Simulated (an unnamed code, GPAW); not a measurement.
## ZnH2S2 (model structure): what the settings do to the optical spectrum

How far do the settings move the optical read-outs of ZnH2S2 (model structure)? The cell was made here by substitution or stacking, whether or not such a phase is known. It was built so: All Cd replaced by Zn and O replaced by S in the P-3m1 structure of CdH2O2. The cell is first relaxed with the unnamed code.

Main program and level: GPAW 26.7.0; DFT, PBE, plane-wave PAW (GPAW data sets), scalar-relativistic, RPA, optical limit.

Report form: the programs' logs are mostly left out.

## Step 1: Starting point

Symmetry: P-3m1, No. 164, trigonal system. Conventional cell: a = 4.040 Å, b = 4.040 Å, c = 5.335 Å, α = 90.00°, β = 90.00°, γ = 120.00°. Zn has 6 S at 2.66 Å nearest. S has 1 H at 1.11 Å and 3 Zn at 2.66 Å nearest. Nearest to H lie 1 S at 1.11 Å. All Cd replaced by Zn and O replaced by S in the P-3m1 structure of CdH2O2. Farther neighbours and most contacts between anions are not listed.

As a file:

```cif
data_structure
_symmetry_space_group_name_H-M 'P 1'
_symmetry_Int_Tables_number 1
_cell_length_a 4.0397
_cell_length_b 4.0397
_cell_length_c 5.3353
_cell_angle_alpha 90.000
_cell_angle_beta 90.000
_cell_angle_gamma 120.000
_cell_volume 75.40
loop_
_atom_site_label
_atom_site_type_symbol
_atom_site_fract_x
_atom_site_fract_y
_atom_site_fract_z
_atom_site_occupancy
Zn1 Zn 0.00000 0.00000 0.00000 1
S2 S 0.33333 0.66667 0.24063 1
S3 S 0.66667 0.33333 0.75937 1
H4 H 0.33333 0.66667 0.44904 1
H5 H 0.66667 0.33333 0.55096 1
```

## Step 2: Relaxation

The structure was built or cut out here, so it is relaxed before any spectrum is computed.

This step: DFT, PBE, plane-wave PAW, default files, scalar-relativistic, relaxation (unnamed code).

Contents of input.yaml:

```yaml
crystal:
  lattice:
    - [4.03973457, 0.0, 0.0]
    - [-2.01986729, 3.49851276, 0.0]
    - [0.0, 0.0, 5.3353052]
  atoms:
    - { symbol: Zn, position: [0.0, 0.0, 0.0] }
    - { symbol: S, position: [0.33333333, 0.66666667, 0.240628] }
    - { symbol: S, position: [0.66666667, 0.33333333, 0.759372] }
    - { symbol: H, position: [0.33333333, 0.66666667, 0.44903928] }
    - { symbol: H, position: [0.66666667, 0.33333333, 0.55096072] }
kpoints:
  mp_grid: { grid: [6, 6, 4] }
scf:
  occupations: { method: fermi_dirac, width: 0.05 }
hamiltonian:
  xc: pbe
output:
  forces: true
  stress: true
relax:
  f_tol: 0.02
  max_steps: 50
  cell: {}
```

On the command line:

```sh
$ dft run input.yaml --threads 1 --pin off --max-ram 4096MiB --backend cpu --events-out ev --progress --plain --runs-dir out
```

Elapsed: 40 s, on 1 thread of Intel Xeon Platinum 8488C (Sapphire Rapids), shared host; peak memory 0.42 GiB.

The steps of the relaxation:

```csv
step,energy less that of the first step (eV),largest force component (eV/Å),pressure (GPa),volume (Å³)
1,0.0000,12.4262,14.87,75.40
2,-1.9103,4.1088,8.25,74.84
3,-2.4097,1.2220,2.65,75.36
4,-2.4839,0.2113,0.96,78.07
5,-2.4913,0.0346,0.02,79.12
6,-2.4925,0.0473,-0.07,80.22
7,-2.4926,0.0161,-0.04,80.88
8*,-2.4995,0.0206,0.01,80.88
9,-2.5001,0.0070,0.02,81.49
10,-2.5002,0.0156,0.07,82.48
11,-2.5001,0.0018,0.00,82.74
12,-2.5001,0.0005,0.00,82.85
13*,-2.5011,0.0004,0.00,82.85
```

Relaxation steps marked * repeat the geometry before them on a plane-wave basis chosen anew for their cell, so energy and pressure can jump there.

The run keeps the 12 symmetry operations that it works with, so distortions that break them were not tested.

```csv
cell as run,before,after,change
a (Å),4.040,3.903,-3.4 %
b (Å),4.040,3.903,-3.4 %
c (Å),5.335,6.281,+17.7 %
volume (Å³/atom),15.08,16.57,+9.9 %
```

The atoms that moved most (Å, as changes of fractional coordinates times the final cell):

```csv
atom,dx,dy,dz,length
S3,0.000,0.000,0.312,0.312
S2,0.000,0.000,-0.312,0.312
H4,0.000,0.000,-0.265,0.265
H5,0.000,0.000,0.265,0.265
```

The relaxed structure:

```cif
data_structure
_symmetry_space_group_name_H-M 'P 1'
_symmetry_Int_Tables_number 1
_cell_length_a 3.9027
_cell_length_b 3.9027
_cell_length_c 6.2813
_cell_angle_alpha 90.000
_cell_angle_beta 90.000
_cell_angle_gamma 120.000
_cell_volume 82.85
loop_
_atom_site_label
_atom_site_type_symbol
_atom_site_fract_x
_atom_site_fract_y
_atom_site_fract_z
_atom_site_occupancy
Zn1 Zn 0.00000 0.00000 0.00000 1
S2 S 0.33333 0.66667 0.19092 1
S3 S 0.66667 0.33333 0.80908 1
H4 H 0.33333 0.66667 0.40691 1
H5 H 0.66667 0.33333 0.59309 1
```

The relaxation ends with a largest force component of 3.6e-4 eV/Å and a pressure of 0.00 GPa.

## Step 3: Ground state

First the ground state: is it a metal or has it a gap?

This step: DFT, PBE, plane-wave PAW (GPAW data sets), scalar-relativistic, ground state (GPAW 26.7.0).

Contents of gs.py:

```python
from ase import Atoms
from ase.dft.bandgap import bandgap
from gpaw import GPAW, PW, FermiDirac

atoms = Atoms(['Zn', 'S', 'S', 'H', 'H'],
              cell=[[3.90271509, 0.00000000, 0.00000000],
                    [-1.95135755, 3.37985041, 0.00000000],
                    [0.00000000, 0.00000000, 6.28132784]],
              scaled_positions=[[1.00000000, 1.00000000, 0.00000000],
                                [0.33333333, 0.66666667, 0.19092333],
                                [0.66666667, 0.33333333, 0.80907667],
                                [0.33333333, 0.66666667, 0.40691437],
                                [0.66666667, 0.33333333, 0.59308563]],
              pbc=[True, True, True])
atoms.calc = GPAW(mode=PW(450), xc='PBE', kpts={'size': (7, 7, 4), 'gamma': True},
                  occupations=FermiDirac(0.05), maxiter=150, txt='gs.txt')
print('energy (eV)', atoms.get_potential_energy())
print('Fermi level (eV)', atoms.calc.get_fermi_level())
print('valence electrons', atoms.calc.get_number_of_electrons())
print('gap (eV)', bandgap(atoms.calc, output=None)[0])
print('direct gap (eV)', bandgap(atoms.calc, direct=True, output=None)[0])
atoms.calc.write('gs.gpw')
```

On the command line:

```sh
$ OMP_NUM_THREADS=1 python gs.py
```

This step gave:

```
energy                 : -17.38 eV
Fermi energy           : 3.037 eV
gap on the k-mesh      : 2.235 eV
direct gap on the mesh : 2.648 eV
electrons              : 26
```

There is a gap, 2.23 eV on this mesh (points off the mesh can give less), so no carriers' term is needed.

## Step 4: Bands for the response

At the fixed density, many empty bands are solved on the mesh of the response, since the spectrum sums over them.

This step: DFT, PBE, plane-wave PAW (GPAW data sets), scalar-relativistic, bands at fixed density (GPAW 26.7.0).

Contents of nscf.py:

```python
from ase.dft.bandgap import bandgap
from gpaw import GPAW, FermiDirac

calc = GPAW('gs.gpw').fixed_density(kpts={'size': (12, 12, 6), 'gamma': True}, nbands=48, convergence={'bands': 42},
                                    occupations=FermiDirac(0.001), txt='nscf.txt')
print('gap (eV)', bandgap(calc, output=None)[0])
print('direct gap (eV)', bandgap(calc, direct=True, output=None)[0])
print('top band over the Fermi level (eV)', min(calc.get_eigenvalues(kpt=k)[41] for k in range(len(calc.get_ibz_k_points()))) - calc.get_fermi_level())
calc.write('full.gpw', mode='all')
```

On the command line:

```sh
$ OMP_NUM_THREADS=1 python nscf.py
```

Read-outs, printed or worked out from the files:

| Property | Result |
| --- | --- |
| gap on the k-mesh | 2.231 eV |

## Step 5: Dielectric function, RPA

Local fields let the induced charge screen the field inside the cell, which as a rule lowers ε, most along directions where the density is uneven.

This step: DFT, PBE, plane-wave PAW (GPAW data sets), scalar-relativistic, RPA, optical limit (GPAW 26.7.0).

Contents of df.py:

```python
from gpaw.response.df import DielectricFunction

df = DielectricFunction('full.gpw', frequencies={'type': 'nonlinear', 'domega0': 0.03, 'omega2': 8},
                        ecut=50,
                        eta=0.1,
                        nbands=42,
                        txt='df.txt')
for direction in ['x', 'z']:
    df.get_dielectric_function(xc='RPA', direction=direction, filename=f'df_{direction}.csv')
```

On the command line:

```sh
$ OMP_NUM_THREADS=1 python df.py
```

This step gave:

```
electronic dielectric constant ε∞, mean over x, y and z (by symmetry where fewer were run) : 4.220
main peak of Im epsilon, first axis                                                        : 5.180 eV
```

Values under the direct gap are tails of Lorentzian lines. Table of Im ε by photon energy; read off at these points:

```csv
photon energy (eV),E ∥ x,E ∥ z
0.00,0,0
0.50,0.0125,0.00434
1.00,0.0272,0.00905
1.50,0.0479,0.0146
2.00,0.0854,0.0217
2.50,0.216,0.0324
3.00,1.29,0.0573
3.50,2.21,0.189
4.00,3.54,0.276
4.50,5.58,0.763
4.61,6.30,0.706
5.00,6.74,1.30
5.17,7.92,2.40
5.50,5.50,3.09
6.00,3.98,3.79
6.50,4.08,4.29
7.00,4.66,2.85
7.38,4.86,3.43
7.50,4.30,3.53
8.00,3.27,4.25
8.33,3.14,4.89
8.50,3.07,4.64
9.00,2.71,3.63
9.50,2.72,2.45
10.00,2.38,2.84
10.50,1.99,2.84
11.00,1.66,3.19
11.50,1.44,2.87
12.00,1.33,3.03
12.50,1.21,3.14
13.00,1.72,2.22
13.50,1.46,1.90
14.00,1.05,1.55
14.50,0.879,1.23
15.00,0.781,0.942
15.50,0.702,0.989
16.00,0.572,0.840
16.50,0.569,0.759
17.00,0.626,0.642
17.50,0.550,0.522
18.00,0.522,0.542
18.50,0.568,0.583
19.00,0.470,0.545
19.50,0.379,0.397
20.00,0.385,0.361
20.50,0.395,0.349
21.00,0.393,0.321
21.50,0.349,0.292
22.00,0.321,0.293
22.50,0.311,0.292
```

## Step 6: Coarser mesh, 6×6×6

A change of the response mesh tests the sum over the zone.

This step: DFT, PBE, plane-wave PAW (GPAW data sets), scalar-relativistic, bands at fixed density (GPAW 26.7.0).

Changes to nscf.py since step 4:

```diff
@@ -3,3 +3,3 @@
 
-calc = GPAW('gs.gpw').fixed_density(kpts={'size': (12, 12, 6), 'gamma': True}, nbands=48, convergence={'bands': 42},
+calc = GPAW('gs.gpw').fixed_density(kpts={'size': (6, 6, 6), 'gamma': True}, nbands=48, convergence={'bands': 42},
                                     occupations=FermiDirac(0.001), txt='nscf.txt')
```

On the command line:

```sh
$ OMP_NUM_THREADS=1 python nscf.py
```

Against step 4 (now k-mesh 6×6×6), the gap on the k-mesh stays at 2.23 eV.

## Step 7: Dielectric function on the coarser mesh, 6×6×6

This step: DFT, PBE, plane-wave PAW (GPAW data sets), scalar-relativistic, RPA, optical limit (GPAW 26.7.0).

Changes to df.py since step 5:

```diff
@@ -7,3 +7,3 @@
                         txt='df.txt')
-for direction in ['x', 'z']:
+for direction in ['x']:
     df.get_dielectric_function(xc='RPA', direction=direction, filename=f'df_{direction}.csv')
```

On the command line:

```sh
$ OMP_NUM_THREADS=1 python df.py
```

This step gave:

* electronic dielectric constant ε∞ along x: 4.700
* centre of weight of the strongest loss peak in the window: 17.55 eV

The sum runs over mesh points 0.31 Å⁻¹ apart with no interpolation, so peaks are partly noise of the mesh and static values carry its error.

The Im ε has structure finer than the step of the table below, so its rows give means over 1 eV, whole bins alone (the curve runs from 0 to 22.6 eV). Peaks (eV: height): base run 5.2: 7.93, 7.4: 4.86; dielectric function on the coarser mesh, 6×6×6 4.6: 6.94, 5.3: 8.58, 7.0: 5.37, 8.2: 4.92.

The runs together. Im ε against photon energy; means over each step:

```csv
photon energy (eV),base run,"dielectric function on the coarser mesh, 6×6×6"
1,0.0282,0.0316
2,0.0981,0.123
3,1.10,1.59
4,3.33,3.35
5,6.52,6.66
6,4.26,4.03
7,4.56,4.39
8,3.26,3.46
9,2.80,2.85
10,2.29,2.22
11,1.65,1.56
12,1.33,1.39
13,1.54,1.55
14,1.08,1.08
15,0.798,0.781
16,0.605,0.594
17,0.575,0.587
18,0.549,0.554
19,0.465,0.446
20,0.385,0.392
21,0.386,0.402
22,0.327,0.316
```

ε∞ along x goes from 4.60 to 4.70.

## Step 8: Outcome

```json
{"electronic dielectric constant ε∞, mean over x, y and z (by symmetry where fewer were run) (RPA)": "4.22", "main peak of Im epsilon, first axis": "5.18 eV"}
```

In words: ε∞ moves in “dielectric function on the coarser mesh, 6×6×6, E ∥ x” (+2 %). On the mesh the gap is 2.23 eV and the least direct gap 2.65 eV, so on this mesh the band edges lie at different points. Excitons and phonon-assisted transitions are missing; PBE gaps are as a rule too small, which pulls the onset down and ε∞ up. The sum runs over mesh points, so small or evenly spaced maxima can still be ripples of the mesh. The curves end at 23 eV, about where the summed bands run out. In this version of GPAW the matrix elements of the optical limit are incomplete, which can lower ε − 1 by up to a tenth where first-row anions or d states rule, and shift it by more in d metals.

[Machine, clock and banner lines and Python warnings are left out of the logs.]

[Logs are printed without paths, hosts, clocks, repeated set-up lines and the standing remarks that a program may print on its own settings, such as how far it seeks lower states.]

[Hosts, paths, dates, database ids (printed as entryN), source tags and the programs' standing remarks are cut or masked in the printed files.]
